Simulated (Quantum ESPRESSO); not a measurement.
**Pr2TeO2: parallel and opposed starts**

Does Pr2TeO2 prefer parallel or opposed moments, or none?

Program: Quantum ESPRESSO 7.5. Level of theory: PBE with U = 6 eV on Pr f (atomic projectors); plane waves with SSSP 1.3 efficiency PBE potentials, no spin-orbit coupling. Results are calculated unless marked as measured.

## (1) The structure

The structure is tetragonal, space group I4/mmm (No. 139). The conventional cell has a = 4.056 Å, b = 4.056 Å, c = 12.858 Å, α = 90.00°, β = 90.00°, γ = 90.00°. Nearest to Pr lie 4 O at 2.34 Å and 5 Te at 3.52 to 4.38 Å and 9 Pr at 3.70 to 4.09 Å. Nearest to Te lie 10 Pr at 3.52 to 4.38 Å. Nearest to O lie 4 Pr at 2.34 Å. Farther neighbours and most contacts between anions are not listed.

The cell comes from the Crystallography Open Database.

## (2) Run 1, typed as ferro ++

The signs are those of the starting moments on the seeded atoms, the atoms that are given a moment.

File pw.in:

```
&CONTROL
  calculation = 'scf'
  prefix = 'pwscf'
  outdir = './tmp'
  pseudo_dir = './pseudo'
  disk_io = 'nowf'
/
&SYSTEM
  ibrav = 0
  nat = 5
  ntyp = 3
  ecutwfc = 55
  ecutrho = 440
  nbnd = 33
  occupations = 'smearing'
  smearing = 'fd'
  degauss = 0.00367493
  nspin = 2
  starting_magnetization(1) = 0.1538
  starting_magnetization(2) = 0
  starting_magnetization(3) = 0
/
&ELECTRONS
  conv_thr = 1d-08
  electron_maxstep = 150
  mixing_beta = 0.3
/
ATOMIC_SPECIES
Pr    140.9077 Pr.paw.z_13.atompaw.wentzcovitch.v1.2.upf
Te    127.6000 Te_pbe_v1.uspp.F.UPF
O      15.9990 O.pbe-n-kjpaw_psl.0.1.UPF
CELL_PARAMETERS angstrom
  -2.0281000000    2.0281000000    6.4290000000
   2.0281000000   -2.0281000000    6.4290000000
   2.0281000000    2.0281000000   -6.4290000000
ATOMIC_POSITIONS crystal
Pr      0.3409400000    0.3409400000    0.0000000000
Pr      0.6590600000    0.6590600000    0.0000000000
Te      0.0000000000    0.0000000000    0.0000000000
O       0.2500000000    0.7500000000    0.5000000000
O       0.7500000000    0.2500000000    0.5000000000
K_POINTS automatic
8 8 8 0 0 0
HUBBARD {atomic}
U Pr-4f 6.0000
```

Started as:

```bash
> OMP_NUM_THREADS=1 mpirun -n 4 pw.x -nk 4 -in pw.in > pw.out
```

What it wrote:

```text
Program PWSCF v.7.5 starts

     file Pr.paw.z_13.atompaw.wentzcovitch.v1.2.upf: wavefunction(s)  6S 0P 5D 0D 0F renormalized
     file O.pbe-n-kjpaw_psl.0.1.UPF: wavefunction(s)  2P renormalized
     Message from routine setup:
     using ibrav=0 with symmetry is DISCOURAGED, use correct ibrav instead

     K-points division:     npool     =       4
     Subspace diagonalization in iterative solution of the eigenvalue problem:

     G-vector sticks info
     --------------------
     sticks:   dense  smooth     PW     G-vecs:    dense   smooth      PW
     Sum        4613    2305    779               111281    39317    7769

     Using Slab Decomposition

     bravais-lattice index     =            0
     lattice parameter (alat)  =      13.3032  a.u.
     unit-cell volume          =     713.8036 (a.u.)^3
     number of atoms/cell      =            5
     number of atomic types    =            3
     number of electrons       =        44.00
     number of Kohn-Sham states=           33
     kinetic-energy cutoff     =      55.0000  Ry
     charge density cutoff     =     440.0000  Ry
     scf convergence threshold =      1.0E-08
     mixing beta               =       0.3000
     number of iterations used =            8  plain     mixing
     Exchange-correlation= SLA  PW   PBX  PBC
                           (   1   4   3   4   0   0   0)
     Hubbard projectors: atomic
     Hubbard parameters of DFT+U (Dudarev formulation) in eV:
     U(Pr-4f) =  6.0000

     Internal variables: lda_plus_u =T, lda_plus_u_kind = 0

     Internal variables: orbital_resolved =F, hub_pot_fix =F, apply_U = F

     celldm(1)=  13.303245  celldm(2)=   0.000000  celldm(3)=   0.000000
     celldm(4)=   0.000000  celldm(5)=   0.000000  celldm(6)=   0.000000

     crystal axes: (cart. coord. in units of alat)
               a(1) = (  -0.288092   0.288092   0.913240 )
               a(2) = (   0.288092  -0.288092   0.913240 )
               a(3) = (   0.288092   0.288092  -0.913240 )

     reciprocal axes: (cart. coord. in units 2 pi/alat)
               b(1) = (  0.000000  1.735559  0.547501 )
               b(2) = (  1.735559  0.000000  0.547501 )
               b(3) = (  1.735559  1.735559  0.000000 )

     PseudoPot. # 1 for Pr read from file:
     Pr.paw.z_13.atompaw.wentzcovitch.v1.2.upf
     Pseudo is Projector augmented-wave + core cor, Zval = 13.0
     Generated using ATOMPAW code
     Shape of augmentation charge: BESSEL
     Using radial grid of 1103 points,  8 beta functions with:
                l(1) =   0
                l(2) =   0
                l(3) =   1
                l(4) =   1
                l(5) =   2
                l(6) =   2
                l(7) =   3
                l(8) =   3
     Q(r) pseudized with 0 coefficients

     PseudoPot. # 2 for Te read from file:
     Te_pbe_v1.uspp.F.UPF
     Pseudo is Ultrasoft + core correction, Zval =  6.0
     Generated by new atomic code, or converted to UPF format
     Using radial grid of  891 points,  5 beta functions with:
                l(1) =   0
                l(2) =   0
                l(3) =   1
                l(4) =   1
                l(5) =   2
     Q(r) pseudized with  6 coefficients,  rinner =    1.800   1.800   1.800
                                                       1.800   1.800

     PseudoPot. # 3 for O  read from file:
     O.pbe-n-kjpaw_psl.0.1.UPF
     Pseudo is Projector augmented-wave + core cor, Zval =  6.0
     Generated using "atomic" code by A. Dal Corso  v.5.0.99 svn rev. 10869
     Shape of augmentation charge: BESSEL
     Using radial grid of 1095 points,  4 beta functions with:
                l(1) =   0
                l(2) =   0
                l(3) =   1
                l(4) =   1
     Q(r) pseudized with 0 coefficients

     atomic species   valence    mass     pseudopotential
     Pr               13.00   140.90770     Pr( 1.00)
     Te                6.00   127.60000     Te( 1.00)
     O                 6.00    15.99900     O ( 1.00)

     Starting magnetic structure
     atomic species   magnetization
     Pr              0.154
     Te              0.000
     O               0.000

     16 Sym. Ops., with inversion, found

   Cartesian axes

     site n.     atom                  positions (alat units)
         1        Pr     tau(   1) = (   0.0000000   0.0000000   0.6227198  )
         2        Pr     tau(   2) = (   0.0000000   0.0000000   1.2037593  )
         3        Te     tau(   3) = (   0.0000000   0.0000000   0.0000000  )
         4        O      tau(   4) = (   0.2880916   0.0000000   0.4566198  )
         5        O      tau(   5) = (   0.0000000   0.2880916   0.4566198  )

     number of k points=    59  Fermi-Dirac smearing, width (Ry)=  0.0037
                       cart. coord. in units 2pi/alat
        k(    1) = (   0.0000000   0.0000000   0.0000000), wk =   0.0019531
        k(    2) = (   0.2169449   0.2169449   0.0000000), wk =   0.0078125
        k(    3) = (   0.4338897   0.4338897   0.0000000), wk =   0.0078125
        k(    4) = (   0.6508346   0.6508346   0.0000000), wk =   0.0078125
        k(    5) = (  -0.8677795  -0.8677795   0.0000000), wk =   0.0039062
        [... 54 further k-points ...]

     Dense  grid:   111281 G-vectors     FFT dimensions: (  90,  90,  90)

     Smooth grid:    39317 G-vectors     FFT dimensions: (  64,  64,  64)

     Generating pointlists ...
     new r_m :   0.1372 (alat units)  1.8249 (a.u.) for type    1
     new r_m :   0.2064 (alat units)  2.7460 (a.u.) for type    2
     new r_m :   0.1372 (alat units)  1.8249 (a.u.) for type    3

     Initial potential from superposition of free atoms

     starting charge      43.9849, renormalised to      44.0000

     STARTING HUBBARD OCCUPATIONS:

     =================== HUBBARD OCCUPATIONS ===================
     ------------------------ ATOM    1 ------------------------
     Tr[ns(  1)] (up, down, total) =   2.00000  0.00000  2.00000
     Atomic magnetic moment for atom   1 =   2.00000
     [... lines left out ...]
     ------------------------ ATOM    2 ------------------------
     Tr[ns(  2)] (up, down, total) =   2.00000  0.00000  2.00000
     Atomic magnetic moment for atom   2 =   2.00000
     [... lines left out ...]
     Number of occupied Hubbard levels =    4.0000

     Atomic wfc used for Hubbard projectors are NOT orthogonalized

     Starting wfcs are   76 randomized atomic wfcs
     Checking if some PAW data can be deallocated...

     Self-consistent Calculation

     iteration #  1     ecut=    55.00 Ry     beta= 0.30
     Davidson diagonalization with overlap
     ethr =  1.00E-02,  avg # of iterations =  1.5

     =================== HUBBARD OCCUPATIONS ===================
     ------------------------ ATOM    1 ------------------------
     Tr[ns(  1)] (up, down, total) =   1.94281  0.07151  2.01431
     Atomic magnetic moment for atom   1 =   1.87130
     [... lines left out ...]
     ------------------------ ATOM    2 ------------------------
     Tr[ns(  2)] (up, down, total) =   1.94281  0.07151  2.01431
     Atomic magnetic moment for atom   2 =   1.87130
     [... lines left out ...]
     Number of occupied Hubbard levels =    4.0286

     total energy              =   -1126.13991514 Ry
     estimated scf accuracy    <       1.65490211 Ry

     total magnetization       =     4.00 Bohr mag/cell
     absolute magnetization    =     4.24 Bohr mag/cell

     iteration #  2     ecut=    55.00 Ry     beta= 0.30
     Davidson diagonalization with overlap
     ethr =  3.76E-03,  avg # of iterations =  2.5

     total energy              =   -1126.70114611 Ry
     estimated scf accuracy    <       0.49319416 Ry

     total magnetization       =     4.00 Bohr mag/cell
     absolute magnetization    =     4.45 Bohr mag/cell

     iteration #  3     ecut=    55.00 Ry     beta= 0.30
     Davidson diagonalization with overlap
     ethr =  1.12E-03,  avg # of iterations =  2.5

     total energy              =   -1126.83083009 Ry
     estimated scf accuracy    <       0.29376006 Ry

     total magnetization       =     4.00 Bohr mag/cell
     absolute magnetization    =     4.39 Bohr mag/cell

     [... further iterations left out ...]

     iteration # 26     ecut=    55.00 Ry     beta= 0.30
     Davidson diagonalization with overlap
     ethr =  9.66E-10,  avg # of iterations =  3.5

     total energy              =   -1126.86173890 Ry
     estimated scf accuracy    <       0.00000003 Ry

     total magnetization       =     4.00 Bohr mag/cell
     absolute magnetization    =     4.23 Bohr mag/cell

     iteration # 27     ecut=    55.00 Ry     beta= 0.30
     Davidson diagonalization with overlap
     ethr =  6.70E-11,  avg # of iterations =  6.1

     total energy              =   -1126.86173901 Ry
     estimated scf accuracy    <       0.00000009 Ry

     total magnetization       =     4.00 Bohr mag/cell
     absolute magnetization    =     4.23 Bohr mag/cell

     iteration # 28     ecut=    55.00 Ry     beta= 0.30
     Davidson diagonalization with overlap
     ethr =  6.70E-11,  avg # of iterations =  5.5

     total energy              =   -1126.86173885 Ry
     estimated scf accuracy    <       0.00000047 Ry

     total magnetization       =     4.00 Bohr mag/cell
     absolute magnetization    =     4.23 Bohr mag/cell

     iteration # 29     ecut=    55.00 Ry     beta= 0.30
     Davidson diagonalization with overlap
     ethr =  6.70E-11,  avg # of iterations =  7.1

     Magnetic moment per site  (integrated on atomic sphere of radius R)
     atom   1 (R=0.137)  charge=  8.3265  magn=  1.8809
     atom   2 (R=0.137)  charge=  8.3265  magn=  1.8809
     atom   3 (R=0.206)  charge=  5.1981  magn= -0.0247
     atom   4 (R=0.137)  charge=  6.2419  magn= -0.0191
     atom   5 (R=0.137)  charge=  6.2419  magn= -0.0191

     End of self-consistent calculation

     =================== HUBBARD OCCUPATIONS ===================
     ------------------------ ATOM    1 ------------------------
     Tr[ns(  1)] (up, down, total) =   2.08523  0.09989  2.18512
     Atomic magnetic moment for atom   1 =   1.98534
     [... lines left out ...]
     ------------------------ ATOM    2 ------------------------
     Tr[ns(  2)] (up, down, total) =   2.08523  0.09989  2.18512
     Atomic magnetic moment for atom   2 =   1.98534
     [... lines left out ...]
     Number of occupied Hubbard levels =    4.3702

     Number of k-points >= 100: set verbosity='high' to print the bands.

     the Fermi energy is    10.9635 ev

!    total energy              =   -1126.86173894 Ry
     estimated scf accuracy    <          3.9E-09 Ry
     smearing contrib. (-TS)   =      -0.00000001 Ry
     internal energy E=F+TS    =   -1126.86173893 Ry

     The total energy is F=E-TS. E is the sum of the following terms:
     one-electron contribution =     -91.01108369 Ry
     hartree contribution      =      77.97198181 Ry
     xc contribution           =     -53.86444854 Ry
     ewald contribution        =    -202.27966459 Ry
     Hubbard energy            =       0.08737706 Ry
     one-center paw contrib.   =    -857.76590098 Ry

     total magnetization       =     4.00 Bohr mag/cell
     absolute magnetization    =     4.23 Bohr mag/cell

     convergence has been achieved in  29 iterations

=------------------------------------------------------------------------------=
   JOB DONE.
=------------------------------------------------------------------------------=
```

It took 12 min on 4 MPI ranks of Intel Xeon Platinum 8259CL at 2.50GHz (Skylake/Cascade Lake), shared host; peak memory 2.1 GiB; 48 min of CPU time.

Spin moment in the atom's sphere by atom:

```tsv
atom	spin moment in the atom's sphere (μB)
Pr1	1.88
Pr2	1.88
Te3	-0.02
O4	-0.02
O5	-0.02
```

This step gave:

| Item | Value |
| --- | --- |
| smearing term TS | 1.00e-7 eV |
| magnetization | 4 μB |
| absolute magnetization | 4.232 μB |
| final state | ferromagnetic |

(Part 1 of 2 ends here.)

[Logs and program files are shortened in this print: banners, set-up blocks, solver, clock and traceback lines can be left out without a mark of their own.]

[Logs are printed without paths, hosts, clocks, repeated set-up lines and the standing remarks that a program may print on its own settings, such as how far it seeks lower states.]

[Hosts, paths, dates, database ids (printed as entryN), source tags and the programs' standing remarks are cut or masked in the printed files.]

[Where a cell is said to come from a database of computed structures, the database is the Materials Project.]
